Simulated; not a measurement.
# Charge state +1 of Ni_Si in SiC (P6_3mc), part 2 of 2

Wanted: the geometry of Ni_Si at charge +1 in SiC (P6_3mc), and the states that it brings. We take a cell of 108 host atoms with 1 Si taken out and 1 Ni put in.

Plane-wave PAW DFT, r2SCAN; relaxation and single points of a defect supercell at fixed charge in a uniform background.

So far: The structure; Relaxation, r2SCAN.

## Step 2: Relaxation, r2SCAN (continued)

Level of this step: plane-wave PAW DFT, r2SCAN; relaxation of all atoms of a defect supercell at fixed charge in a uniform background; PAW set soft_1.

The steps of the relaxation:

```csv
step,energy less that of the first step (eV),largest force component (eV/Å)
1,0.0000,2.4375
2,-2.7164,1.2305
3,-3.5455,0.5162
4,-3.5598,0.4598
5,-3.5882,0.0319
6,-3.5882,0.0323
7,-3.5885,0.0090
```

The atoms that moved most (Å, from the sites as typed, ahead of the random displacement, the mean shift of all atoms taken out):

```csv
atom,dx,dy,dz,length
C107,0.026,0.057,0.001,0.063
C59,-0.035,-0.048,-0.006,0.060
Si77,0.020,0.022,-0.019,0.035
Si65,-0.009,-0.027,-0.019,0.034
C71,-0.027,0.017,0.009,0.033
Si63,0.017,-0.008,0.027,0.033
Ni101,0.016,-0.007,0.026,0.032
Si62,-0.025,0.013,0.011,0.030
```

The largest force component ends at 0.0090 eV/Å, within the tolerance of 0.02 eV/Å. The energy fell by 3.59 eV, counted from the randomly displaced start.

Neighbours of Ni101 at the end:

```csv
atom,distance (Å)
C59,1.916
C107,1.917
C71,1.928
C104,1.935
Si29,3.055
Si51,3.058
Si89,3.059
Si99,3.061
Si63,3.084
Si5,3.099
Si98,3.100
Si53,3.103
Si77,3.103
Si65,3.104
Si50,3.107
```

## Step 3: Single point

The relaxed structure is kept and the sampling changed to a 2×2×2 shifted mesh. This run also reports how far each state near the gap is spread, and the spin density at the nuclei.

The sampling is now a 2×2×2 shifted mesh.

Input file qp1_M1.point/input.yaml:

```yaml
crystal:
  checkpoint: "../qp1_M1.relax.run"
  host: checkpoint
total_charge: 1
basis:
  ecutwfc: 500
  xc_grid: 2
hamiltonian:
  xc: r2scan
  pseudopotentials: { kind: paw, paw: { folder: soft_1 } }
kpoints:
  mp_grid: { grid: [2, 2, 2], shift: [0.5, 0.5, 0.5] }
magnetization:
  spin_polarized: true
  initial_magnetization: 1
  spin_locking: { lock_magnetization: hard }
scf:
  occupations: { method: fermi_dirac, width: 0.01 }
  max_iter: 100
output:
  forces: true
  eigenvalues: true
  charged_corrections:
    epsilon: [7.09, 7.09, 7.35]
    static_epsilon: [10.43, 10.43, 10.95]
    defect_position: [0.666667, 0.666667, 0.499722]
  eigenstates: { localisation: true }
  populations: true
  efg: {}
checkpoint:
  read: "../qp1_M1.relax.run"
  write: "../qp1_M1.point.run"
  compress: false
  write_wavefunctions: false
  write_every: 100000
```

Started as:

```
$ dft run input.yaml --threads 4 --pin off --max-ram 15073MiB --backend cpu --events-out ev --progress --plain --runs-dir out
```

Numbers of over 12 decimals in the logs are rounded to 6 here.

Output:

```text
[...]
crystal.checkpoint: the structure is that of <dir>, a `relax` run, at its step 7: its result, under r2scan at a charge of 1 e; 108 atoms read, 0 with a starting moment; crystal.structure_sha256 for this input is
[...]
Crystal: 108 atoms, lattice volume = 1116.095 Å³
Basis set: ecut = 500 eV, 28399 PW (Γ), exchange–correlation on 144×144×240 points (8 copies of the dense FFT grid, shifted against one another)
Bands: 331, of which v1, the nominal top of the filled ones, is band 223 counted from 1 (222 counted from 0)
Symmetry: 1 space group operations
[...]
k-points: 4 of 8 (time reversal used)
[...]
Stability of the state it starts from, as read at its close in the collinear treatment: not read, because the mixer in use, unlike msr1, does not test its closes by its own steps (another_mixer); its run was given moments
Starting moments: Σ|m| = 1 μB on 108 of 108 sites; this step starts from the density that it was given
[...]
SCF iter  18: F=-53343.645898 eV  HF=-53343.645898 eV  |F-HF|=1.63e-8  |Δ(HF+E_count)|=   4.07e-8  Δρ=5.33e-7 (↑5.03e-7 ↓5.33e-7)  dr2=4.81e-9  dr2_τ=3.51e-11  dr2_m=1.07e-9  M=1.000 μB ∫|m|=1.203 μB  ethr=4.14e-12  ⟨swp⟩=3.8  Hψ=6967  notcnv=0
SCF 1 converged in 18 iterations: F = -53343.645898 eV  dr2 = 4.81e-9
[...]
this state was not tested for a lower state beside it, because the mixer in use, unlike msr1, does not test its closes by its own steps (another_mixer; see scf.mixing.algorithm and scf.lower_state_search)
SCF converged after 18 iterations
Magnetization: 1.0000 μB (223.0000 up, 222.0000 down)
Absolute magnetization: 1.2052 μB (∫|ρ↑−ρ↓|, with the PAW one-centre terms)
[...]
Per-site moments (μB) at R_I (Å): [(2.659432437168794e-5, 0.775538), (-0.000183136, 0.775224), (0.000102608, 0.775765), [... 105 left out ...]
Free energy (F): -53343.645898 eV
[...]
Internal energy: -53343.645352 eV  (E = F + TS)
E sigma→0 (E₀):  -53343.645625 eV
Entropy (-TS):   -0.000546 eV (-0.005 meV/atom)
Fermi energy:    9.914644 (↑ 9.914644, ↓ 9.742350) eV
[...]
--- Forces (eV/Å), atoms counted from 1 ---
  atom   1  Si     0.04893212    -0.02535552     0.05334943
  atom   2  Si    -0.01826319     0.01248426    -0.01874966
  [... 26 atoms left out ...]
  atom  29  Si     0.10187661     0.04913269     0.06241803
  [... 21 atoms left out ...]
  atom  51  Si     0.01650171    -0.08963548     0.06999799
  [... 7 atoms left out ...]
  atom  59  C      0.56342955    -0.06632357     0.27588265
  [... 11 atoms left out ...]
  atom  71  C     -0.20296739     0.10008753    -0.05787891
  [... 17 atoms left out ...]
  atom  89  Si     0.00053209    -0.09924545     0.06108120
  [... 8 atoms left out ...]
  atom  98  Si    -0.09143122    -0.09555000    -0.04640904
  atom  99  Si     0.03873760    -0.00313708     0.10230021
  [... 1 atom left out ...]
  atom 101  Ni    -0.22801453     0.12905983    -0.13999222
  [... 2 atoms left out ...]
  atom 104  C     -0.07008371     0.07179471    -0.11600851
  [... 2 atoms left out ...]
  atom 107  C      0.36550609    -0.48361590     0.23062834
  [... 1 atom left out ...]
  max |Σ_I F_I| component: 6.44e-2 eV/Å
--- PAW observables at the nuclei: V_zz in 10²¹ V/m², potentials from the cell's mean, atoms counted from 1 ---
  [... 56 lines on atoms farther from the defect left out ...]
  atom  29  Si V_zz =    +1.173103   η = 0.5665   by run symmetry: allowed
            electrostatic potential = -1361.329764 V   contact ρ = 12850.967820 e/Å³   contact ρ_s (e/Å³): all electrons +0.028572, valence +0.029476
  [... 42 lines on atoms farther from the defect left out ...]
  atom  51  Si V_zz =    +1.322167   η = 0.3010   by run symmetry: allowed
[...]
atom  59  C  V_zz =    +2.230861   η = 0.1108   by run symmetry: allowed
[...]
atom  71  C  V_zz =    +2.601909   η = 0.0231   by run symmetry: allowed
[...]
atom  89  Si V_zz =    +1.183904   η = 0.5961   by run symmetry: allowed
[...]
atom  98  Si V_zz =    +1.209061   η = 0.4699   by run symmetry: allowed
[...]
atom  99  Si V_zz =    +1.201334   η = 0.2607   by run symmetry: allowed
[...]
atom 101  Ni V_zz =    +2.757295   η = 0.5420   by run symmetry: allowed
[...]
atom 104  C  V_zz =    +3.063795   η = 0.0054   by run symmetry: allowed
[...]
atom 107  C  V_zz =    +2.112803   η = 0.1033   by run symmetry: allowed
[...]
F Makov-Payne    = n/a  (the rows are of the electrons' constant alone; dft place-levels tells what screens the charge)
[...]
--- Band table (eV; the first three rows and the last of 8) ---
[...]
[... further k-points left out ...]
--- Löwdin populations: 108 sites ---
  site symbol       q [e]    m [muB]
     0     Si      2.9253     0.0002
     1     Si      2.9248    -0.0001
  [... 26 atoms left out ...]
    28     Si      2.9628     0.0013
  [... 21 atoms left out ...]
    50     Si      2.9635    -0.0007
  [... 7 atoms left out ...]
    58      C      4.8691     0.1122
  [... 11 atoms left out ...]
    70      C      4.8434     0.0956
  [... 17 atoms left out ...]
    88     Si      2.9626     0.0019
  [... 8 atoms left out ...]
    97     Si      2.9409     0.0052
    98     Si      2.9616    -0.0012
  [... 1 atom left out ...]
   100     Ni     17.0470     0.5641
  [... 2 atoms left out ...]
   103      C      4.8366     0.0296
  [... 2 atoms left out ...]
   106      C      4.8774     0.1283
  [... 1 atom left out ...]
  spilling = 0.009861 (of n_electrons = 445.000000)
```

The job ended after 7.6 min (4 threads of Intel Xeon 6975P-C (Granite Rapids), shared host; peak memory 9.4 GiB; 25 min of CPU time).

Under r2SCAN at a 2×2×2 shifted mesh the largest force component on this structure is 0.56 eV/Å, so it isn't at rest in these settings.

From eigenstates.tsv, first k-point; energies on the run's zero. The participation number counts the atoms that a state is spread over, of 108; bands count from 0.

```csv
spin,band,energy (eV),occupation,participation,largest share on,share
down,216,8.715,1.00,69.8,Ni101,0.04
down,217,8.758,1.00,67.4,Ni101,0.04
down,218,8.870,1.00,73.0,C22,0.03
down,219,8.961,1.00,72.1,C24,0.03
down,220,9.016,1.00,66.6,C91,0.03
down,221,9.137,1.00,74.6,C12,0.02
down,222,10.107,0.00,4.9,Ni101,0.41
down,223,10.319,0.00,6.2,Ni101,0.34
down,224,10.453,0.00,5.9,Ni101,0.35
down,225,12.366,0.00,99.4,Si16,0.02
down,226,12.415,0.00,95.5,Si4,0.02
up,217,8.734,1.00,71.4,C70,0.03
up,218,8.852,1.00,72.0,C22,0.03
up,219,8.935,1.00,71.0,C24,0.03
up,220,9.004,1.00,64.9,C91,0.03
up,221,9.120,1.00,73.9,C12,0.03
up,222,9.470,1.00,8.8,Ni101,0.26
up,223,9.969,0.00,8.1,Ni101,0.26
up,224,9.985,0.00,8.5,Ni101,0.25
up,225,12.355,0.00,100.0,Si64,0.02
up,226,12.399,0.00,98.1,Si4,0.02
up,227,12.632,0.00,97.0,Si40,0.02
```

Under r2SCAN at the first k-point of a 2×2×2 shifted mesh, the highest filled state is spin up, spread over 9 of 108 atoms, and the lowest empty one, 0.50 eV above it, is spin up, spread over 8 of 108 atoms.

Valence electrons by atom (Löwdin), nearest atoms first, with the excess over far atoms of the same element, which can also hold differences between inequivalent host sites (the log counts sites from 0):

```csv
atom,distance from the centre (Å),electrons,excess
Ni101,0.03,17.047,-
C104,1.91,4.837,-0.135
C71,1.92,4.843,-0.128
C59,1.93,4.869,-0.102
C107,1.93,4.877,-0.094
Si29,3.07,2.963,0.027
Si89,3.07,2.963,0.027
Si51,3.08,2.964,0.028
```

The largest moments in the atoms' spheres: Ni101 0.58, C107 0.05, C59 0.05, C71 0.05, C104 0.01, C35 0.01 μB.

Isotropic hyperfine couplings from the contact spin densities (Fermi contact term with core polarisation, no dipolar part), the largest:

```csv
atom,isotope,distance from the centre (Å),contact spin density (e/Å³),A (MHz)
C107,13C,1.93,0.242,40.3
C59,13C,1.93,0.222,37.1
C71,13C,1.92,0.196,32.7
Ni101,61Ni,0.03,-0.343,20.3
C11,13C,4.74,0.113,18.9
Si53,29Si,3.10,0.113,-14.9
C35,13C,4.74,0.0846,14.1
C47,13C,4.74,0.0844,14.1
Si5,29Si,3.10,0.102,-13.4
C104,13C,1.91,0.0713,11.9
```

From the caveats of place-levels on the r2SCAN run of this state at a 2×2×2 shifted mesh, each cut to its opening words:

- charge +1 (1 μB): the host's ions (past the first shell or, of a walk that freed a part, those that it held) aren't shown at rest: they stand up to 0.037 Å off their sites, 0.40 [...]
- charge +1 (1 μB): flagged: stability check not made

## Step 4: Outcome

| Item | Value |
| --- | --- |
| charge | +1 |
| total moment | 1.00 μB, locked in the input |
| energy gained in the first finished relaxation of this state as set up | 3.59 eV, from the randomly displaced start |
| largest displacement from the ideal sites | 0.06 Å |
| neighbours of Ni101 | C 1.92, C 1.92, C 1.93, C 1.93, Si 3.06, Si 3.06, Si 3.06, Si 3.06, Si 3.08, Si 3.10, Si 3.10, Si 3.10, Si 3.10, Si 3.10 Å |
| correction by place-levels, image charge and alignment (r2SCAN) | 0.16 eV |
| move of Ni101 off its site | 0.03 Å |
| highest filled state at the first k-point | spin up, spread over 9 of 108 atoms |
| lowest empty state at the first k-point | 0.50 eV above it, spin up, spread over 8 of 108 atoms |
| largest moment in an atom's sphere | 0.58 μB on Ni101 |

**Reading.** At charge +1 the cell relaxes by 3.59 eV from its start (a figure that depends in part on that start) in its first finished relaxation; after the last one (r2SCAN) atoms stand up to 0.06 Å from the ideal sites; at the first k-point the highest filled state is spread over 9 of 108 atoms and the lowest empty one lies 0.50 eV above it. place-levels (r2SCAN) holds charge +1 at 1 μB, and puts (+1/0) at 0.31 eV above the valence top, with a gap of 2.37 eV. The energy fell by 3.589 eV from the randomly displaced start; against the sites as typed, C107 ends farthest off, by 0.06 Å, once the mean shift is taken out. Against a neutral run at the same places, place-levels reads the difference in charge as narrow (1.07 Å where it is widest against the cell, wide from 1.39 Å); the carrier so read can be that of either run. Keep in mind: r2SCAN makes the gap too small and tends to spread out bound carriers; force components of up to 0.56 eV/Å remain in a run at the final settings.

[Logs are printed without paths, hosts, clocks, repeated set-up lines and the standing remarks that a program may print on its own settings, such as how far it seeks lower states.]

[Hosts, paths, dates, database ids (printed as entryN), source tags and the programs' standing remarks are cut or masked in the printed files.]

[A defect's name tells the site on which it was built; relaxed atoms can leave that site.]

[For some hosts the program warned that the k-mesh of the response run may be too coarse for force constants and the static dielectric constant; such warnings are not shown here.]
